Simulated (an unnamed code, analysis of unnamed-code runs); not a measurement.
# V_Si (site 1) in monolayer SiAs2: energy, spin and levels, part 3 of 3

We look for the structure, spin, formation energy and gap states of neutral V_Si (site 1) in monolayer SiAs2. Model: a cell of 36 host atoms with 1 Si taken out.

unnamed code; plane-wave PAW DFT, PBEsol; supercells relaxed in a periodic cell with vacuum, the primitive cell and the final single points with the Coulomb interaction cut along the normal.

So far. Step 4 (Band edges against the vacuum level): The band edges were searched for over the zone, on the density of this mesh. The valence top lies 5.13 eV and the conduction bottom 3.89 eV below the vacuum level: a gap of 1.24 eV. Step 5 (Relaxing the neutral defect): With the common shift of the atoms taken out, the largest displacement is 0.96 Å, and the sheet with its defect is -0.04 Å thicker than the perfect one.

## (6) Energies and states on the vacuum scale

Level of this step: plane-wave PAW DFT, PBEsol, Coulomb cut-off along the normal; single point of a defect in a monolayer on the structure relaxed with PBEsol (unnamed code).

Single points with the cut-off give energies without the images along the normal, and levels against the vacuum; the images in the plane remain.

The cell differs from the one that the last finished run ended in (c 20.000 → 39.000 Å).

File q0.point.pbesol/input.yaml:

```yaml
crystal:
  lattice:
    - [10.90578292, 0.0, 0.0]
    - [0.0, 10.16096877, 0.0]
    - [0.0, 0.0, 39.0]
  atoms:
    - { symbol: Si, position: [-0.00095206, 0.00539686, 0.48785427] }
    - { symbol: Si, position: [0.32051304, 0.51947556, 0.51483368] }
[... 12 atom lines left out ...]
    - { symbol: Si, position: [0.49865237, 0.72615549, 0.46860268] }
[... 1 atom line left out ...]
    - { symbol: As, position: [0.69959296, 0.44104838, 0.47207994] }
[... 1 atom line left out ...]
    - { symbol: As, position: [0.52422191, 0.53175135, 0.43714612] }
[... 1 atom line left out ...]
    - { symbol: As, position: [0.66413087, 0.35798739, 0.55301623] }
[... 1 atom line left out ...]
    - { symbol: As, position: [0.4781674, 0.6771967, 0.52866463] }
[... 11 atom lines left out ...]
    - { symbol: As, position: [0.78992789, 0.60956171, 0.51304549] }
  periodic: [true, true, false]
basis:
  ecutwfc: 420
  xc_grid: 2
hamiltonian:
  xc: pbesol
kpoints:
  mp_grid: { grid: [2, 2, 1] }
scf:
  occupations: { method: fixed }
  max_iter: 100
output:
  forces: true
  eigenvalues: true
  eigenstates: { localisation: true }
  populations: true
  band_densities: [{ bands: [v1, v1] }, { bands: [c1, c1] }]
  dos: { e_range: [-4, 4], de: 0.05, method: smearing }
  write_density: true
  write_potential: true
  volumetric_format: npy
checkpoint:
  write: "../q0.point.pbesol.run"
  compress: false
  write_wavefunctions: false
  write_every: 100000
```

Launch:

```console
> dft run input.yaml --threads 4 --pin off --max-ram 10362MiB --backend cpu --events-out ev --progress --plain --runs-dir out
```

Numbers of over 12 decimals in the logs are rounded to 6 here.

The log of the run:

```text
[...]
Crystal: 35 atoms, lattice volume = 4321.719 Å³
Basis set: ecut = 420 eV, 84395 PW (Γ), exchange–correlation on 150×144×540 points (8 copies of the dense FFT grid, shifted against one another)
Bands: 243, of which v1, the nominal top of the filled ones, is band 202 counted from 1 (201 counted from 0)
Symmetry: 1 space group operations
[...]
k-points: 4
[...]
SCF iter   1: F=—  HF=-122348.016640 eV  |F-HF|=—  |Δ(HF+E_count)|=         —  Δρ=1.75e-3  dr2=4.73e-1  ethr=1.77e-3  ⟨swp⟩=7.0  Hψ=3453  notcnv=0  defer=154
[...]
SCF iter  11: F=-122347.913897 eV  HF=-122347.913897 eV  |F-HF|=6.59e-8  |Δ(HF+E_count)|=   3.28e-7  Δρ=8.82e-7  dr2=5.08e-8  ethr=2.48e-11  ⟨swp⟩=31.5  Hψ=11649  notcnv=0
SCF 1 converged in 11 iterations: F = -122347.913897 eV  dr2 = 5.08e-8
[...]
SCF converged after 11 iterations
Free energy (F): -122347.913897 eV
[...]
Internal energy: -122347.913897 eV  (E = F + TS)
E sigma→0 (E₀):  -122347.913897 eV
Fermi energy:    -4.995185 eV
[...]
--- Forces (eV/Å), atoms counted from 1 ---
  atom   1  Si     0.00270301     0.00193748     0.00266436
  atom   2  Si    -0.00510276    -0.00124118     0.00029072
  [... 11 atoms left out ...]
  atom  14  Si    -0.00776530    -0.00475364    -0.00592555
  atom  15  Si     0.00111089     0.00627730     0.00283468
  [... 1 atom left out ...]
  atom  17  As    -0.00014383     0.00139374    -0.01504208
  [... 1 atom left out ...]
  atom  19  As    -0.00545911    -0.00459172    -0.00444594
  [... 1 atom left out ...]
  atom  21  As     0.00579034     0.00704961    -0.00010401
  [... 1 atom left out ...]
  atom  23  As     0.00679130     0.00391510    -0.00161896
  [... 1 atom left out ...]
  atom  25  Si     0.00025672     0.00067226     0.00164318
  atom  26  Si     0.00276288    -0.00187972    -0.00048564
  atom  27  Si    -0.00542715    -0.00040926    -0.00088311
  [... 7 atoms left out ...]
  atom  35  As     0.00013216    -0.00217547     0.00423362
  max |Σ_I F_I| component: 5.26e-5 eV/Å
--- Band table (eV) ---
[...]
[... further k-points left out ...]
  ° read free of the cell's end (the report's vacuum.weakly_bound_levels)
--- Löwdin populations: 35 sites ---
  site symbol       q [e]
     0     Si      3.7632
     1     Si      3.7595
  [... 11 atoms left out ...]
    13     Si      3.7245
    14     Si      3.7246
  [... 1 atom left out ...]
    16     As     14.9100
  [... 1 atom left out ...]
    18     As     14.9938
  [... 1 atom left out ...]
    20     As     15.2373
  [... 1 atom left out ...]
    22     As     15.0436
  [... 1 atom left out ...]
    24     Si      3.7592
    25     Si      3.7217
    26     Si      3.7297
  [... 7 atoms left out ...]
    34     As     15.0507
  spilling = 0.004470 (of n_electrons = 404.000000)
--- Band densities, each state counted as filled ---
  window                                       electrons  max residual (eV)  cut levels
  bands: [v1, v1]                               2.000000             1.9e-9           0
  bands: [c1, c1]                               2.000000             3.1e-4           0
```

Wall time 2.3 min (4 threads of Intel Xeon 6975P-C (Granite Rapids), shared host); peak memory 6.8 GiB; 8.5 min of CPU time.

With the cut-off the largest force on the relaxed structure is 0.015 eV/Å, so the structure stays at rest.

States next to the filling edge at the first k-point, on the run's own zero (eigenstates.tsv). The participation number counts the atoms that a state is spread over, of 35; bands count from 0.

```csv
spin,band,energy (eV),occupation,participation,largest share on,share
both,196,-6.046,2.00,20.8,As35,0.11
both,197,-5.962,2.00,24.2,As20,0.11
both,198,-5.888,2.00,20.7,As10,0.09
both,199,-5.741,2.00,24.0,As33,0.08
both,200,-5.393,2.00,21.4,As23,0.13
both,201,-5.038,2.00,4.8,As21,0.44
both,202,-4.692,0.00,13.4,As23,0.19
both,203,-3.962,0.00,23.1,As7,0.09
both,204,-3.777,0.00,23.8,As18,0.09
both,205,-3.678,0.00,18.6,As19,0.13
both,206,-3.504,0.00,28.7,As30,0.07
```

Under PBEsol at the first k-point of a 2×2×1 Γ-centred mesh, the highest filled state is spread over 5 of 35 atoms, and the lowest empty one, 0.35 eV above it, is spread over 13 of 35 atoms.

Löwdin populations of the atoms near the centre, and their excess over far atoms of the same element, which can also hold differences between inequivalent host sites (the log counts sites from 0):

```csv
atom,distance from the centre (Å),electrons,excess
As17,1.59,14.910,-0.108
As35,1.73,15.051,0.033
As21,2.29,15.237,0.219
As23,2.83,15.044,0.025
As19,3.19,14.994,-0.024
Si15,3.30,3.725,-0.023
Si27,3.39,3.730,-0.018
Si25,3.48,3.759,0.011
```

Smooth density of the highest filled band in the ca plane at fractional y = 0.503, through the centre, with atoms of Si and As within 0.45 Å of it.

Values in units of 1e-2 Å⁻³, 13 rows by 16 columns, each cell a mean:
```
0.0 0.0 0.0 0.2 0.5 0.2 0.2 0.2 0.1 0.1 0.0 0.0 0.0 0.0 0.0 0.0
0.0 0.0 0.0 0.3 0.7 0.3 0.1 0.1 0.1 0.0 0.0 0.0 0.0 0.0 0.0 0.0
0.0 0.0 0.0 0.1 0.6 1.5 0.2 0.6 0.3 0.1 0.0 0.0 0.0 0.0 0.0 0.0
0.0 0.0 0.0 0.0 0.7 0.9 0.6 0.9 0.4 0.8 0.1 0.0 0.0 0.0 0.0 0.0
0.0 0.0 0.0 0.0 0.1 0.2 0.3 0.2 0.7 1.4 0.1 0.0 0.0 0.0 0.0 0.0
0.0 0.0 0.0 0.0 0.2 0.3 0.2 0.1 0.6 0.7 0.1 0.0 0.0 0.0 0.0 0.0
0.0 0.0 0.0 0.0 0.3 0.2 0.2 0.1 0.3 0.2 0.0 0.0 0.0 0.0 0.0 0.0
0.0 0.0 0.0 0.0 0.1 0.2 0.3 0.1 0.1 0.1 0.0 0.0 0.0 0.0 0.0 0.0
0.0 0.0 0.0 0.0 0.0 0.2 0.4 0.3 0.1 0.0 0.0 0.0 0.0 0.0 0.0 0.0
0.0 0.0 0.0 0.0 0.1 0.2 0.2 0.1 0.2 0.1 0.0 0.0 0.0 0.0 0.0 0.0
0.0 0.0 0.0 0.0 0.2 0.3 0.1 0.1 0.2 0.1 0.0 0.0 0.0 0.0 0.0 0.0
0.0 0.0 0.0 0.0 0.1 0.2 0.1 0.2 0.2 0.0 0.0 0.0 0.0 0.0 0.0 0.0
0.0 0.0 0.0 0.0 0.1 0.2 0.3 0.4 0.1 0.1 0.0 0.0 0.0 0.0 0.0 0.0
```
Columns run along c (16.0 Å, from fractional 0.30 to 0.71 of the cell), rows up along a (10.9 Å). Atoms in or near the plane, at fractional coordinates: Si at (0.51, 0.32), As at (0.43, 0.18), As at (0.44, 0.52), Si at (0.51, 0.99), As at (0.42, 0.83).

Smooth density of the lowest empty band in the ca plane at fractional y = 0.503, through the centre, with atoms of Si and As within 0.45 Å of it.

Ten even steps from '0' (-0.01 × 1e-2 Å⁻³) to '9' (1.12 × 1e-2 Å⁻³), each cell a mean:
```
00000000000000112100122564311000000000000000
00000000000011211001587653210000000000000000
00000000000011220002476311100000000000000000
00000000000000120001332100000000000000000000
00000000000000210011222111100000000000000000
00000000000011110012222233221000000000000000
00000000000000001122111234431000000000000000
00000000000000012211000135542000000000000000
00000000000000012210001124431000000000000000
00000000001232013200012333321000000000000000
00000000012575114300135664310000000000000000
00000000012696114300147986310000000000000000
00000000002465113310147985210000000000000000
00000000001222013320036752100000000000000000
00000000000000014641025521000000000000000000
00000000000000015752111110000000000000000000
00000000000000013431111101100000000000000000
00000000000000011110135420000000000000000000
00000000000000000000145420000000000000000000
00000000000000000000134310000000000000000000
00000000000000000000123210000000000000000000
00000000000000000011222210000000000000000000
00000000000000001211222221000000000000000000
00000000000000012211111343210000000000000000
```
Columns run along c (16.0 Å, from fractional 0.30 to 0.71 of the cell), rows up along a (10.9 Å). Atoms in or near the plane, at fractional coordinates: Si at (0.51, 0.32), As at (0.43, 0.18), As at (0.44, 0.52), Si at (0.51, 0.99), As at (0.42, 0.83).

Valence density in the ca plane at fractional y = 0.503, through the centre, with atoms of Si and As within 0.45 Å of it. It is the smooth field of the valence electrons, not physical close to the nuclei.

Values in units of 1e0 e/Å³, 13 rows by 16 columns, each cell a mean:
```
0.0 0.0 0.0 0.0 0.2 0.4 0.3 0.3 0.3 0.1 0.0 0.0 0.0 0.0 0.0 0.0
0.0 0.0 0.0 0.2 5.0 1.6 0.1 0.2 0.3 0.1 0.0 0.0 0.0 0.0 0.0 0.0
0.0 0.0 0.0 0.2 6.2 1.9 0.3 0.3 0.3 0.1 0.0 0.0 0.0 0.0 0.0 0.0
0.0 0.0 0.0 0.1 0.2 0.3 1.4 0.6 0.2 0.1 0.0 0.0 0.0 0.0 0.0 0.0
0.0 0.0 0.0 0.0 0.1 0.3 0.8 0.3 0.1 0.1 0.1 0.0 0.0 0.0 0.0 0.0
0.0 0.0 0.0 0.0 0.8 4.3 0.3 0.1 0.0 0.0 0.0 0.0 0.0 0.0 0.0 0.0
0.0 0.0 0.0 0.0 0.9 5.7 0.3 0.1 0.1 0.0 0.0 0.0 0.0 0.0 0.0 0.0
0.0 0.0 0.0 0.0 0.1 0.4 0.3 0.2 0.2 0.1 0.0 0.0 0.0 0.0 0.0 0.0
0.0 0.0 0.0 0.0 0.1 0.3 0.5 0.4 0.2 0.3 0.1 0.0 0.0 0.0 0.0 0.0
0.0 0.0 0.0 0.1 0.7 0.6 0.3 0.3 0.3 0.2 0.0 0.0 0.0 0.0 0.0 0.0
0.0 0.0 0.0 0.1 5.1 3.4 0.1 0.1 0.2 0.1 0.0 0.0 0.0 0.0 0.0 0.0
0.0 0.0 0.0 0.1 0.8 0.7 0.2 0.1 0.2 0.1 0.0 0.0 0.0 0.0 0.0 0.0
0.0 0.0 0.0 0.0 0.1 0.4 0.3 0.3 0.3 0.2 0.0 0.0 0.0 0.0 0.0 0.0
```
Columns run along c (16.0 Å, from fractional 0.30 to 0.71 of the cell), rows up along a (10.9 Å). Atoms in or near the plane, at fractional coordinates: Si at (0.51, 0.32), As at (0.43, 0.18), As at (0.44, 0.52), Si at (0.51, 0.99), As at (0.42, 0.83).

Formation energy from total energies, with Si (diamond) as references:

```csv
total moment (μB),formation energy (eV)
0,2.23
```

At the limits that the elements set: 2.13 eV (As-rich) and 2.23 eV (Si-rich); other compounds of these elements are not counted.

## (7) Results

* valence top of the perfect sheet below vacuum: 5.13 eV
* gap of the perfect sheet (PBEsol): 1.24 eV
* largest displacement, common shift taken out: 0.96 Å
* atoms nearest to the centre: As 1.59, As 1.73, As 2.29, As 2.83, As 3.19, Si 3.30 Å
* formation energy, elements as references (PBEsol): 2.23 eV
* moment of the lowest state among those obtained: 0 μB

**Reading.** Under PBEsol the neutral defect costs 2.23 eV against the perfect sheet and the elements' reference phases, without spin polarisation, the only state obtained. No energy on this scale was obtained at 2 μB, so a lower state may exist and the spin state is open. Not obtained: relaxation, charge 0 at 2 μB (time limit). Limits: the images lie 10.2 Å apart in the plane; semilocal functionals make the gap too small and spread bound carriers; Kohn–Sham levels are not transition levels, and excitons, strong in sheets, are left out; a free-standing sheet, no substrate.

[Logs are printed without paths, hosts, clocks, repeated set-up lines and the standing remarks that a program may print on its own settings, such as how far it seeks lower states.]

[Hosts, paths, dates, database ids (printed as entryN), source tags and the programs' standing remarks are cut or masked in the printed files.]

[Maps of the electrostatic potential energy from the unnamed code leave out the sawtooth potential of an applied field or a dipole correction, so their vacuum need not be flat.]
